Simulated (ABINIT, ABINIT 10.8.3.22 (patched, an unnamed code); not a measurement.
# Quasiparticle gap of RbCaH3 (Pm-3m) in ABINIT

How does a plane-wave GW calculation on RbCaH3 (Pm-3m) run from the first input to the gap?

Method: LDA and many-body steps on it, plane waves, in ABINIT 10.8.3.22 (patched build).

This is a report of a sequence of runs, with most program output left out.

### Step 1. The structure

It takes space group Pm-3m (No. 221, cubic). Conventional cell: a = 4.547 Å, b = 4.547 Å, c = 4.547 Å, α = 90.00°, β = 90.00°, γ = 90.00°. Rb has 12 H at 3.22 Å nearest. Nearest to Ca lie 6 H at 2.27 Å. Nearest to H lie 2 Ca at 2.27 Å and 8 H at 3.22 Å and 4 Rb at 3.22 Å. Farther neighbours are not listed.

The cell and positions come from the Crystallography Open Database and are kept as given unless a step says otherwise.

### Step 2. Ground state

This step: ABINIT 10.8.3.22 (patched build); DFT, LDA, plane waves, norm-conserving pseudopotentials.

The ground-state density comes first.

run.abi

```
acell 3*1.0 Angstrom
rprim 
  4.547000000000 0.000000000000 0.000000000000
  0.000000000000 4.547000000000 0.000000000000
  0.000000000000 0.000000000000 4.547000000000
ntypat 3
znucl 37 20 1
natom 5
typat 1 2 3 3 3
xred 
  0.000000000000 0.000000000000 0.000000000000
  0.500000000000 0.500000000000 0.500000000000
  0.000000000000 0.500000000000 0.500000000000
  0.500000000000 0.000000000000 0.500000000000
  0.500000000000 0.500000000000 0.000000000000
pp_dirpath "pseudos"
pseudos "Rb.upf, Ca.upf, H.upf"
ecut 31
ngkpt 4 4 4
nshiftk 1
shiftk 0 0 0
kptopt 1
chksymbreak 0
nband 17
occopt 1
tolvrs 1e-10
nstep 60
prtwf 0
optforces 0
optstress 0
indata_prefix "in"
outdata_prefix "out"
tmpdata_prefix "tmp"
```

On the command line:

```
> abinit run.abi > log
```

Wall time 39 s (1 MPI rank of Arm Neoverse N1, shared host); peak memory 0.08 GiB.

This step gave:

- total energy: -1838.9406 eV
- gap: 2.932 eV
- k of the valence top: 0.5, 0.5, 0
- k of the conduction bottom: 0.5, 0.5, 0
- least direct gap: 2.932 eV

The gap is direct, at (0.500, 0.500, 0.000).

### Step 3. Empty states on the mesh, 2×2×2 mesh, 61 bands

The sums over transitions need many empty states on a uniform mesh; this step solves for them.

Edit run.abi of step 2 so:

```diff
@@ -18,3 +18,3 @@
 ecut 31
-ngkpt 4 4 4
+ngkpt 2 2 2
 nshiftk 1
@@ -23,9 +23,10 @@
 chksymbreak 0
-nband 17
-occopt 1
-tolvrs 1e-10
+iscf -2
+irdden 1
+istwfk *1
+nband 61
+nbdbuf 4
+tolwfr 1e-09
 nstep 60
-prtwf 0
-optforces 0
-optstress 0
+prtvol 0
 indata_prefix "in"
```

On the command line:

```
> abinit run.abi > log
```

Run time: 48 s. Hardware: 1 MPI rank; peak memory 0.09 GiB.

Numbers from this step:

| Quantity | Value |
| --- | --- |
| gap | 2.932 eV |
| k of the valence top | 0.5, 0.5, 0 |
| k of the conduction bottom | 0.5, 0.5, 0 |
| least direct gap | 2.932 eV |
| k points computed | 4 |
| lowest point of the top converged band, above the valence top | 30.14 eV |

On this mesh the gap is 2.932 eV.

### Step 4. Screening, 2×2×2 mesh, 57 bands, screening to 98 eV

The RPA dielectric matrix is built and inverted for each q.

This step: RPA screening on LDA, plane waves, norm-conserving pseudopotentials.

Edit run.abi of step 3 so:

```diff
@@ -23,10 +23,11 @@
 chksymbreak 0
-iscf -2
-irdden 1
 istwfk *1
-nband 61
-nbdbuf 4
-tolwfr 1e-09
-nstep 60
-prtvol 0
+occopt 1
+irdwfk 1
+optdriver 3
+nband 57
+ecuteps 3.6
+inclvkb 2
+awtr 1
+symchi 1
 indata_prefix "in"
```

On the command line:

```
> abinit run.abi > log
```

Elapsed: 19 s, on 1 MPI rank; peak memory 0.21 GiB.

Numbers from this step:

```
ε∞ with local fields, on this mesh, along the program's q direction : 3.797
the same without local fields                                       : 4.287
plasma frequency                                                    : 17.96 eV
plane waves in the screening matrix                                 : 203
```

Local fields lower ε∞ by 11 %. On a Γ-centred mesh this coarse the value itself is usually too large, while a short band sum pulls it down.

### Step 5. Self-energy, 2×2×2 mesh, 57 bands, screening to 98 eV

The self-energy is evaluated for the states that the input lists, and the levels follow from it, in one-shot runs by the linearised quasiparticle equation.

This step: G0W0 on LDA, plane waves, norm-conserving pseudopotentials.

Edit run.abi of step 4 so:

```diff
@@ -26,8 +26,17 @@
 irdwfk 1
-optdriver 3
+optdriver 4
 nband 57
+gwcalctyp 0
+ecutsigx 31
+symsigma 1
+nkptgw 2
+kptgw 
+  0.5000000000 0.5000000000 0.0000000000
+  0.0000000000 0.0000000000 0.0000000000
+bdgw 
+  10 14
+  10 14
 ecuteps 3.6
-inclvkb 2
-awtr 1
-symchi 1
+irdscr 1
+ppmodel 1
 indata_prefix "in"
```

On the command line:

```
> abinit run.abi > log
```

Run time: 15 s. Hardware: 1 MPI rank; peak memory 0.21 GiB.

Numbers from this step:

```
G0W0 gap on the points computed              : 5.349 eV
starting gap on the mesh                     : 2.932 eV
k of the valence top                         : 0.5, 0.5, 0
k of the conduction bottom                   : 0.5, 0.5, 0
Z at the valence top                         : 0.779
Z at the conduction bottom                   : 0.823
least direct G0W0 gap on the computed points : 5.349 eV
```

The gap on the mesh goes from 2.93 eV to 5.35 eV, a correction of +2.42 eV.

Limits: finite bands, cutoff and mesh; no spin-orbit coupling; coarse k mesh. v1 is the top filled band, c1 the lowest empty one. The levels before and after the correction (eV, zero at the valence-band top of each column):

```
           conduction bottom  valence top
Kohn-Sham               2.93         0.00
     G0W0               5.35         0.00
```

```
                       level  energy (eV)
Kohn-Sham  (0.5 0.5 0) v2-v1        0.000
Kohn-Sham     (0.5 0.5 0) c1        2.932
Kohn-Sham  (0.5 0.5 0) c2-c3        4.832
     G0W0  (0.5 0.5 0) v2-v1        0.000
     G0W0     (0.5 0.5 0) c1        5.349
     G0W0  (0.5 0.5 0) c2-c3        7.939
```

### Step 6. Where the time went

Times are wall times on 1 MPI rank of Arm Neoverse N1, shared host, good to a factor of about two.

```
                    step  time  share  memory (GiB)
            ground state  39 s   32 %          0.08
empty states on the mesh  48 s   40 %          0.09
               screening  19 s   15 %          0.21
             self-energy  15 s   13 %          0.21
```

### Step 7. Outcome

```json
{
  "LDA gap": "2.93 eV, direct",
  "G0W0 gap on the mesh": "5.35 eV",
  "GW settings": "2×2×2 mesh, 57 bands, screening to 98 eV, Godby-Needs plasmon pole",
  "known limits": "not at the basis limit; no spin-orbit coupling; coarse k mesh"
}
```

What this shows: G0W0 moves the gap on the mesh from 2.93 eV to 5.35 eV (+2.42 eV), with Z of 0.78 and 0.82 at the edges. Local fields lower the RPA ε∞ on this mesh from 4.29 to 3.80; a Γ-centred mesh this coarse tends to raise both, most where the direct gap is narrow, while a short band sum lowers them. Only 2 of the mesh's irreducible points were corrected, so a valley elsewhere could overtake. Bands and cutoff are finite, so the gap is not at the basis limit. The miss can reach some tenths of an eV and take either sign; the mesh is an error of its own. In the G0W0 run levels were corrected at 2 k points alone, so a gap called «on the mesh» is the least over those, and an edge elsewhere would be missed. The 2×2×2 mesh is coarse for this cell, which bears on the long-range parts of exchange and screening. This is the ideal cubic cell; many perovskites, halides above all, are cubic only on average, and local tilts or off-centring can widen the gap. The many-body steps are scalar-relativistic: spin-orbit coupling is not in them.

[Paths, hosts, dates, memory and timing lines, banners, echoed tables and standing remarks are left out of the program output.]

[Logs are printed without paths, hosts, clocks, repeated set-up lines and the standing remarks that a program may print on its own settings, such as how far it seeks lower states.]

[Runs of the session that timed out or met a known fault of the program may be left out.]

[Hosts, paths, dates, database ids (printed as entryN), source tags and the programs' standing remarks are cut or masked in the printed files.]

[G0W0 gaps are taken among the corrected bands and points alone; a level outside them can change the order at an edge.]

[Where the unnamed code stands beside ABINIT at settings called matched, ABINIT's density can come from a denser mesh and the files from another edition; pairs whose starting gaps differed by over 0.03 eV were left out, so agreement reads better than it is.]
